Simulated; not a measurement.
**Preparing Cs2ThCl6 (P-3m1) as a host crystal**

Aim: the runs on the perfect crystal Cs2ThCl6 (P-3m1) that a defect calculation needs first.

Main program and level: unnamed code; plane-wave PAW DFT, PBEsol; relaxation of the defect-free supercell from random displacements, a test of the host's stability.

## Step 1: Starting point

The cell holds 54 atoms: 12 Cs, 6 Th and 36 Cl. Cell: a = 13.079 Å, b = 13.079 Å, c = 12.031 Å, α = 90.0°, β = 90.0°, γ = 120.0°.

## Step 2: Defect free supercell relaxed from displaced atoms

The input displaces the atoms at random before the relaxation, so that it can leave a symmetric saddle if there is one.

pristine.rattled/input.yaml

```yaml
crystal:
  lattice:
    - [11.3266484547, 6.5394435343, 0.0]
    - [-11.3266484547, 6.5394435343, 0.0]
    - [0.0, 0.0, 12.03125798]
  atoms:
    - { symbol: Cs, position: [0.0, 0.3333333333, 0.132404449] }
    - { symbol: Cs, position: [0.3333333333, 0.0, 0.132404449] }
    - { symbol: Cs, position: [0.6666666667, 0.6666666666, 0.132404449] }
    - { symbol: Cs, position: [0.0, 0.6666666667, 0.3675955511] }
    - { symbol: Cs, position: [0.3333333333, 0.3333333334, 0.3675955511] }
    - { symbol: Cs, position: [0.6666666667, 0.0, 0.3675955511] }
    - { symbol: Th, position: [0.0, 0.0, 0.0] }
    - { symbol: Th, position: [0.3333333333, 0.6666666667, 0.0] }
    - { symbol: Th, position: [0.6666666667, 0.3333333333, 0.0] }
    - { symbol: Cl, position: [0.0, 0.1707206798, 0.3789851097] }
    - { symbol: Cl, position: [0.3333333333, 0.8373873465, 0.3789851097] }
    - { symbol: Cl, position: [0.6666666667, 0.5040540131, 0.3789851097] }
    - { symbol: Cl, position: [0.1626126535, 0.4959459869, 0.3789851097] }
    - { symbol: Cl, position: [0.4959459869, 0.1626126535, 0.3789851097] }
    - { symbol: Cl, position: [0.8292793202, 0.8292793202, 0.3789851097] }
    - { symbol: Cl, position: [0.1707206798, 0.0, 0.3789851097] }
    - { symbol: Cl, position: [0.5040540131, 0.6666666667, 0.3789851097] }
    - { symbol: Cl, position: [0.8373873465, 0.3333333333, 0.3789851097] }
    - { symbol: Cl, position: [0.0, 0.8292793202, 0.1210148903] }
    - { symbol: Cl, position: [0.3333333333, 0.4959459869, 0.1210148903] }
    - { symbol: Cl, position: [0.6666666667, 0.1626126535, 0.1210148903] }
    - { symbol: Cl, position: [0.1707206798, 0.1707206798, 0.1210148903] }
    - { symbol: Cl, position: [0.5040540131, 0.8373873465, 0.1210148903] }
    - { symbol: Cl, position: [0.8373873465, 0.5040540131, 0.1210148903] }
    - { symbol: Cl, position: [0.1626126535, 0.6666666667, 0.1210148903] }
    - { symbol: Cl, position: [0.4959459869, 0.3333333333, 0.1210148903] }
    - { symbol: Cl, position: [0.8292793202, 0.0, 0.1210148903] }
    - { symbol: Cs, position: [0.0, 0.3333333333, 0.632404449] }
    - { symbol: Cs, position: [0.3333333333, 0.0, 0.632404449] }
    - { symbol: Cs, position: [0.6666666667, 0.6666666666, 0.632404449] }
    - { symbol: Cs, position: [0.0, 0.6666666667, 0.867595551] }
    - { symbol: Cs, position: [0.3333333333, 0.3333333334, 0.867595551] }
    - { symbol: Cs, position: [0.6666666667, 0.0, 0.867595551] }
    - { symbol: Th, position: [0.0, 0.0, 0.5] }
    - { symbol: Th, position: [0.3333333333, 0.6666666667, 0.5] }
    - { symbol: Th, position: [0.6666666667, 0.3333333333, 0.5] }
    - { symbol: Cl, position: [0.0, 0.1707206798, 0.8789851097] }
    - { symbol: Cl, position: [0.3333333333, 0.8373873465, 0.8789851097] }
    - { symbol: Cl, position: [0.6666666667, 0.5040540131, 0.8789851097] }
    - { symbol: Cl, position: [0.1626126535, 0.4959459869, 0.8789851097] }
    - { symbol: Cl, position: [0.4959459869, 0.1626126535, 0.8789851097] }
    - { symbol: Cl, position: [0.8292793202, 0.8292793202, 0.8789851097] }
    - { symbol: Cl, position: [0.1707206798, 0.0, 0.8789851097] }
    - { symbol: Cl, position: [0.5040540131, 0.6666666667, 0.8789851097] }
    - { symbol: Cl, position: [0.8373873465, 0.3333333333, 0.8789851097] }
    - { symbol: Cl, position: [0.0, 0.8292793202, 0.6210148903] }
    - { symbol: Cl, position: [0.3333333333, 0.4959459869, 0.6210148903] }
    - { symbol: Cl, position: [0.6666666667, 0.1626126535, 0.6210148903] }
    - { symbol: Cl, position: [0.1707206798, 0.1707206798, 0.6210148903] }
    - { symbol: Cl, position: [0.5040540131, 0.8373873465, 0.6210148903] }
    - { symbol: Cl, position: [0.8373873465, 0.5040540131, 0.6210148903] }
    - { symbol: Cl, position: [0.1626126535, 0.6666666667, 0.6210148903] }
    - { symbol: Cl, position: [0.4959459869, 0.3333333333, 0.6210148903] }
    - { symbol: Cl, position: [0.8292793202, 0.0, 0.6210148903] }
basis:
  ecutwfc: 420
  xc_grid: 2
hamiltonian:
  xc: pbesol
kpoints:
  mp_grid: { grid: [1, 1, 1] }
scf:
  occupations: { method: fermi_dirac, width: 0.01 }
  max_iter: 100
  lower_state_search: "off"
output:
  forces: true
relax:
  f_tol: 0.015
  max_steps: 120
  random_displacement: { amplitude: 0.06, seed: 2084 }
checkpoint:
  write: "../pristine.rattled.run"
  compress: false
  write_wavefunctions: false
  write_every: 100000
```

Run with:

```
> dft run input.yaml --threads 8 --pin off --max-ram 15073MiB --backend cpu --events-out ev --progress --plain --runs-dir out
```

Numbers of over 12 decimals in the logs are rounded to 6 here.

The program printed:

```text
[... repeated set-up lines and file paths are left out, and long positions are rounded to six places ...]
Engine: dft, x86_64-unknown-linux-gnu
Pseudopotentials: kind: paw
Pseudopotential: Cs, paw, valence charge 9, recommended cutoff 420 eV (normal), Cs.paw
Pseudopotential: Th, paw, valence charge 12, recommended cutoff 420 eV (normal), Th.paw
Pseudopotential: Cl, paw, valence charge 7, recommended cutoff 420 eV (normal), Cl.paw
Functional definition: PBEsol
  exchange = pbesol_x
  correlation = pbesol_c
Crystal: 54 atoms, lattice volume = 1782.310 Å³
Basis set: ecut = 420 eV, 34841 PW (Γ), exchange–correlation on 180×180×162 points (8 copies of the dense FFT grid, shifted against one another)
Bands: 270, of which v1, the nominal top of the filled ones, is band 216 counted from 1 (215 counted from 0)
Symmetry: 1 space group operations
k-points: 1
Non-local potential: Cs, projectors of the file, l = 0: 3, l = 1: 2, l = 2: 2, l = 3: 2
Non-local potential: Th, projectors of the file, l = 0: 3, l = 1: 2, l = 2: 2, l = 3: 3
Non-local potential: Cl, projectors of the file, l = 0: 2, l = 1: 2, l = 2: 2
PAW form: soft (Blöchl's): semilocal exchange-correlation on the pseudo side does not see the compensation charge
PAW frozen core: Cs, regenerated for the run's functional, and the local potential with it (the file was generated under x = pbe(κ = 0.804, μ = 0.219515), c = pbe(β = 0.066725))
PAW frozen core: Th, regenerated for the run's functional, and the local potential with it (the file was generated under x = pbe(κ = 0.804, μ = 0.219515), c = pbe(β = 0.066725))
PAW frozen core: Cl, regenerated for the run's functional, and the local potential with it (the file was generated under x = pbe(κ = 0.804, μ = 0.219515), c = pbe(β = 0.066725))
PAW one-centre angular grid: Cs, 194 points (default); XC on 64 Gauss nodes
PAW one-centre angular grid: Th, 590 points (default); XC on 64 Gauss nodes
PAW one-centre angular grid: Cl, 110 points (default); XC on 64 Gauss nodes
Initial density: superposition of atomic densities (neutral atoms: chi_scale 0, normalization atom), corrected by the library's trained network
Initial wavefunctions: pseudopotential atomic-orbital guess
Functional: x = pbesol(κ = 0.804, μ = 0.123457), c = pbesol(β = 0.046)
SCF iter   1: F=—  HF=-183671.610968 eV  |F-HF|=—  |Δ(HF+E_count)|=         —  Δρ=3.92e-3  dr2=5.33e-1  ethr=1.77e-3  ⟨swp⟩=8.0  Hψ=1217  notcnv=0
preconditioner: auto → Resta (q_TF=auto, 2.154 Å⁻¹)  ε∞=3.9  [insulator: Δε(μ)=4.408 eV  Ē_g=10.200 eV  σ=0.010 eV  W_gap=1.00  n_scr=302 (ndim 8)  ℏωp=17.5 eV  f_vac=0.027  D(μ)=0.00/eV (n_scr^D=0)  ε∞_Penn≈3.9]
SCF iter   2: F=—  HF=-183671.491146 eV  |F-HF|=—  |Δ(HF+E_count)|=   1.20e-1  Δρ=1.14e-3  dr2=2.93e-2  ethr=1.23e-4  ⟨swp⟩=3.0  Hψ=449  notcnv=0  defer=39
SCF iter   3: F=—  HF=-183671.490269 eV  |F-HF|=—  |Δ(HF+E_count)|=   8.78e-4  Δρ=5.97e-4  dr2=6.95e-3  ethr=6.78e-6  ⟨swp⟩=3.0  Hψ=437  notcnv=0  defer=39
SCF iter   4: F=—  HF=-183671.491536 eV  |F-HF|=—  |Δ(HF+E_count)|=   1.27e-3  Δρ=1.07e-4  dr2=3.12e-4  ethr=1.61e-6  ⟨swp⟩=2.0  Hψ=444  notcnv=0  defer=39
SCF iter   5: F=—  HF=-183671.492775 eV  |F-HF|=—  |Δ(HF+E_count)|=   1.24e-3  Δρ=2.81e-5  dr2=1.79e-5  ethr=7.23e-8  ⟨swp⟩=2.0  Hψ=375  notcnv=0  defer=39
SCF iter   6: F=-183671.492798 eV  HF=-183671.492800 eV  |F-HF|=1.07e-6  |Δ(HF+E_count)|=   2.49e-5  Δρ=1.00e-5  dr2=3.81e-6  ethr=1.30e-9  ⟨swp⟩=4.0  Hψ=922  notcnv=0
SCF 1 converged in 6 iterations: F = -183671.492798 eV  dr2 = 3.81e-6
  greatest PAW one-centre occupation: 0.980 electrons in one spin orbital (limit 2), on the Th atom at site 35 (counted from 0), in its partial waves of l = 0
relax step   1: F+E_penalty+E_count = -183671.49279849 eV  Δ(F+E_penalty+E_count) = +0.000e0 eV  max|allowed force component| = 8.768e-1 eV/Å  Δτ_max = 0.0000 Å  (6 SCF iters, dr2 threshold 5.63e-6 eV, accepted)
[... the SCF cycles and remarks between the steps are left out from here to the last step ...]
relax step   2: F+E_penalty+E_count = -183671.82009152 eV  Δ(F+E_penalty+E_count) = -3.273e-1 eV  max|allowed force component| = 1.444e-1 eV/Å  Δτ_max = 0.0903 Å  (6 SCF iters, dr2 threshold 4.80e-5 eV, accepted)
relax step   3: F+E_penalty+E_count = -183671.86132849 eV  Δ(F+E_penalty+E_count) = -4.124e-2 eV  max|allowed force component| = 9.268e-3 eV/Å  Δτ_max = 0.0736 Å  (6 SCF iters, dr2 threshold 1.30e-6 eV, accepted)
iter 1 solved again at ethr=2.74e-10 eV; its pass at ethr=3.10e-3 eV (dr2=1.18e-6 eV) is discarded
SCF iter   1: F=—  HF=-183671.861332 eV  |F-HF|=—  |Δ(HF+E_count)|=         —  Δρ=6.88e-6  dr2=1.18e-6  ethr=2.74e-10  ⟨swp⟩=1.0  Hψ=630  notcnv=0  defer=31
SCF iter   2: F=—  HF=-183671.861328 eV  |F-HF|=—  |Δ(HF+E_count)|=   3.92e-6  Δρ=3.67e-6  dr2=3.40e-7  ethr=2.74e-10  ⟨swp⟩=2.0  Hψ=383  notcnv=0  defer=31
SCF iter   3: F=-183671.861329 eV  HF=-183671.861329 eV  |F-HF|=1.20e-7  |Δ(HF+E_count)|=   6.73e-7  Δρ=1.46e-6  dr2=8.13e-8  ethr=2.31e-11  ⟨swp⟩=4.0  Hψ=893  notcnv=0
SCF 4 converged in 3 iterations: F = -183671.861329 eV  dr2 = 8.13e-8
relax step   4: F+E_penalty+E_count = -183671.86132903 eV  Δ(F+E_penalty+E_count) = -5.386e-7 eV  max|allowed force component| = 9.313e-3 eV/Å  Δτ_max = 0.0000 Å  (3 SCF iters, accepted)
SCF converged after 3 iterations
Free energy (F): -183671.861329 eV
Harris-Foulkes:  -183671.861329 eV  (|F-HF|=1.20e-7)
Internal energy: -183671.861329 eV  (E = F + TS)
E sigma→0 (E₀):  -183671.861329 eV
Fermi energy:    4.784684 eV
--- Per-component energies (eV) ---
  E_band       = -1927.223580
  E_kinetic    = 8865.385073
  E_local      = -16233.373586  (includes V_loc(G=0)·N_el)
  E_nonlocal   = 2378.415962
  E_hartree    = 5234.996173
  E_xc         = -8211.061286
  E_vxc        = -6957.964888  (∫ρ·V_xc dr)
  E_paw        = -154150.343453  (= ΣΔE_a)
  E_vpaw       = -449.682403  (= ΣTr[D̂ρ^β])
  E_aug_tail   = 0.003354  (compensation charges beyond the density's cutoff)
  E_ewald      = -21561.261015
  E_core_change = 5.377448  (= ΣΔE_core)
  E_smearing   = -0.000000  (= −TS)
  E_closure    = 0.000000  (closes the sum)
  Σ components = -183671.861329   (vs F -183671.861329, Δ=0.00e0)
--- Forces (eV/Å), atoms counted from 1 ---
  atom   1  Cs    -0.00114784    -0.00513905     0.00471816
  atom   2  Cs     0.00463533    -0.00201092     0.00397735
  atom   3  Cs     0.00104307    -0.00051882     0.00307169
  atom   4  Cs    -0.00267479     0.00074249     0.00931402
  atom   5  Cs    -0.00283757     0.00099660     0.00246002
  atom   6  Cs     0.00352447    -0.00245058    -0.00027965
  atom   7  Th     0.00126736     0.00004795     0.00025228
  atom   8  Th    -0.00808160     0.00513344    -0.00562168
  atom   9  Th    -0.00231918     0.00157516    -0.00183802
  atom  10  Cl     0.00561653     0.00150479     0.00331414
  atom  11  Cl     0.00224994    -0.00047327     0.00147683
  atom  12  Cl     0.00513171    -0.00298400     0.00167896
  atom  13  Cl     0.00207276     0.00386586    -0.00121854
  atom  14  Cl    -0.00125802     0.00194732     0.00234940
  atom  15  Cl     0.00413329     0.00373070     0.00188830
  atom  16  Cl    -0.00094546    -0.00344192    -0.00237390
  atom  17  Cl    -0.00310135     0.00207255     0.00188107
  atom  18  Cl    -0.00594215    -0.00354257     0.00019168
  atom  19  Cl     0.00011592    -0.00302770    -0.00013149
  atom  20  Cl     0.00074810    -0.00305464    -0.00091989
  atom  21  Cl    -0.00263594     0.00148689    -0.00257922
  atom  22  Cl     0.00223506    -0.00448763    -0.00181256
  atom  23  Cl    -0.00356247    -0.00425951    -0.00121317
  atom  24  Cl    -0.00246324    -0.00071994    -0.00186493
  atom  25  Cl     0.00054466    -0.00029215    -0.00392506
  atom  26  Cl     0.00149327    -0.00176759    -0.00108139
  atom  27  Cl     0.00466524     0.00203756    -0.00409219
  atom  28  Cs     0.00218404     0.00186603    -0.00490106
  atom  29  Cs    -0.00678886     0.00395196     0.00010050
  atom  30  Cs    -0.00394768    -0.00128326    -0.00152749
  atom  31  Cs    -0.00554556     0.00279485    -0.00057186
  atom  32  Cs    -0.00052391     0.00154523    -0.00053378
  atom  33  Cs     0.00599389     0.00257073    -0.00349269
  atom  34  Th    -0.00185894     0.00393359     0.00705388
  atom  35  Th    -0.00150671    -0.00164671     0.00010557
  atom  36  Th     0.00239573     0.00101423    -0.00359141
  atom  37  Cl    -0.00176507    -0.00128401     0.00204018
  atom  38  Cl     0.00525465    -0.00398085    -0.00066147
  atom  39  Cl     0.00543642     0.00105290     0.00170478
  atom  40  Cl     0.00212315    -0.00070781     0.00169366
  atom  41  Cl     0.00219528     0.00014714    -0.00344955
  atom  42  Cl    -0.00160121     0.00298526    -0.00245501
  atom  43  Cl    -0.00424417    -0.00463890     0.00447095
  atom  44  Cl    -0.00036806    -0.00015037     0.00080015
  atom  45  Cl     0.00490574    -0.00131855    -0.00278095
  atom  46  Cl    -0.00314436     0.00173933    -0.00284206
  atom  47  Cl    -0.00036577     0.00399280     0.00241679
  atom  48  Cl    -0.00164944     0.00107289     0.00013659
  atom  49  Cl    -0.00253172    -0.00350670    -0.00152507
  atom  50  Cl    -0.00260823     0.00112857     0.00406615
  atom  51  Cl     0.00277577    -0.00490376     0.00015293
  atom  52  Cl     0.00198943     0.00181213     0.00160239
  atom  53  Cl     0.00097931     0.00383674    -0.00286445
  atom  54  Cl    -0.00029444     0.00100043    -0.00271087
  max |Σ_I F_I| component: 5.90e-5 eV/Å
--- Relaxed structure (4 steps of the walk, 4 accepted, 0 SCFs on fresh bases) ---
  F+E_penalty+E_count = -183671.86132903 eV   max|allowed force component| = 9.313e-3 eV/Å
  atoms:
    - { symbol: Cs, position: [0.000549, 0.333834, 0.132479] }
    - { symbol: Cs, position: [0.333119, 0.000732, 0.132684] }
    - { symbol: Cs, position: [0.666660, 0.667109, 0.132721] }
    - { symbol: Cs, position: [-0.000121, 0.666322, 0.366888] }
    - { symbol: Cs, position: [0.333054, 0.332770, 0.367862] }
    - { symbol: Cs, position: [0.666645, 0.000492, 0.367983] }
    - { symbol: Th, position: [0.000111, 0.000399, 6.06622719642255e-5] }
    - { symbol: Th, position: [0.333612, 0.666960, 0.000603] }
    - { symbol: Th, position: [0.666497, 0.333648, 0.001051] }
    - { symbol: Cl, position: [-0.001448, 0.170103, 0.379271] }
    - { symbol: Cl, position: [0.332830, 0.836922, 0.378950] }
    - { symbol: Cl, position: [0.666011, 0.503865, 0.379792] }
    - { symbol: Cl, position: [0.161788, 0.495268, 0.379250] }
    - { symbol: Cl, position: [0.496254, 0.162220, 0.379556] }
    - { symbol: Cl, position: [0.828604, 0.828974, 0.379048] }
    - { symbol: Cl, position: [0.170964, 0.000491, 0.379349] }
    - { symbol: Cl, position: [0.503436, 0.665666, 0.378987] }
    - { symbol: Cl, position: [0.837603, 0.333834, 0.379938] }
    - { symbol: Cl, position: [0.001458, 0.830504, 0.121348] }
    - { symbol: Cl, position: [0.333921, 0.496300, 0.121306] }
    - { symbol: Cl, position: [0.667086, 0.162984, 0.121725] }
    - { symbol: Cl, position: [0.170610, 0.171661, 0.121009] }
    - { symbol: Cl, position: [0.504769, 0.837642, 0.121374] }
    - { symbol: Cl, position: [0.837410, 0.504803, 0.121677] }
    - { symbol: Cl, position: [0.162758, 0.666598, 0.121747] }
    - { symbol: Cl, position: [0.495746, 0.333380, 0.122195] }
    - { symbol: Cl, position: [0.829336, 0.000297, 0.121134] }
    - { symbol: Cs, position: [-0.000521, 0.333072, 0.633357] }
    - { symbol: Cs, position: [0.332969, -0.001185, 0.632694] }
    - { symbol: Cs, position: [0.666868, 0.666583, 0.633054] }
    - { symbol: Cs, position: [0.000122, 0.666305, 0.867920] }
    - { symbol: Cs, position: [0.333149, 0.333242, 0.867532] }
    - { symbol: Cs, position: [0.665892, 0.000214, 0.868220] }
    - { symbol: Th, position: [-0.000457, -0.000337, 0.500023] }
    - { symbol: Th, position: [0.332917, 0.666117, 0.499884] }
    - { symbol: Th, position: [0.666468, 0.333335, 0.500795] }
    - { symbol: Cl, position: [-0.000292, 0.170890, 0.878923] }
    - { symbol: Cl, position: [0.333374, 0.838023, 0.880061] }
    - { symbol: Cl, position: [0.665441, 0.503800, 0.879879] }
    - { symbol: Cl, position: [0.162766, 0.496482, 0.879394] }
    - { symbol: Cl, position: [0.495858, 0.162726, 0.880144] }
    - { symbol: Cl, position: [0.829333, 0.828635, 0.879947] }
    - { symbol: Cl, position: [0.171145, 0.001029, 0.878893] }
    - { symbol: Cl, position: [0.504027, 0.667192, 0.878928] }
    - { symbol: Cl, position: [0.837516, 0.334464, 0.879815] }
    - { symbol: Cl, position: [-6.218393453955029e-5, 0.829015, 0.620963] }
    - { symbol: Cl, position: [0.332550, 0.495215, 0.620964] }
    - { symbol: Cl, position: [0.666954, 0.162691, 0.621738] }
    - { symbol: Cl, position: [0.170213, 0.170564, 0.620969] }
    - { symbol: Cl, position: [0.503828, 0.837001, 0.620684] }
    - { symbol: Cl, position: [0.836932, 0.504579, 0.621660] }
    - { symbol: Cl, position: [0.162287, 0.666383, 0.621001] }
    - { symbol: Cl, position: [0.495129, 0.332277, 0.621693] }
    - { symbol: Cl, position: [0.828948, -0.000897, 0.621789] }
```

Run time: 17 s. Hardware: 8 threads of Intel Xeon Platinum 8375C at 2.90GHz (Ice Lake), shared host; peak memory 1.9 GiB; 96 s of CPU time.

The steps of the relaxation:

```csv
step,energy less that of the first step (eV),largest force component (eV/Å)
1,0.0000,0.8768
2,-0.3273,0.1444
3,-0.3685,0.0093
4,-0.3685,0.0093
```

The atoms that moved most (Å, from the sites as typed, ahead of the random displacement, the mean shift of all atoms taken out):

```csv
atom,dx,dy,dz,length
Cl19,0.004,0.018,-0.001,0.019
Cl10,-0.008,-0.013,-0.001,0.015
Cs29,0.011,-0.009,-0.001,0.015
Cl39,-0.009,-0.009,0.006,0.014
Cl45,-0.010,0.009,0.005,0.014
Cs4,0.004,-0.002,-0.013,0.014
Cl53,0.005,-0.011,0.003,0.013
Cl43,-0.005,0.010,-0.006,0.013
```

The relaxation ends 6.8 meV an atom lower than the displaced start, with a largest force component of 0.0093 eV/Å.

## Step 3: Outcome

```json
{
  "symmetric supercell less the displaced and relaxed one": "-0.001 eV"
}
```

In words: The energy fell by 0.369 eV from the randomly displaced start; against the sites as typed, Cl19 ends farthest off, by 0.02 Å, once the mean shift is taken out. The displaced cell ends within 0.01 eV of the symmetric one, so no lower structure shows in this supercell. All at zero temperature.

[Logs are printed without paths, hosts, clocks, repeated set-up lines and the standing remarks that a program may print on its own settings, such as how far it seeks lower states.]

[Hosts, paths, dates, database ids (printed as entryN), source tags and the programs' standing remarks are cut or masked in the printed files.]

[Runs of the host that timed out are not shown.]

[For some hosts the program warned that the k-mesh of the response run may be too coarse for force constants and the static dielectric constant; such warnings are not always shown.]
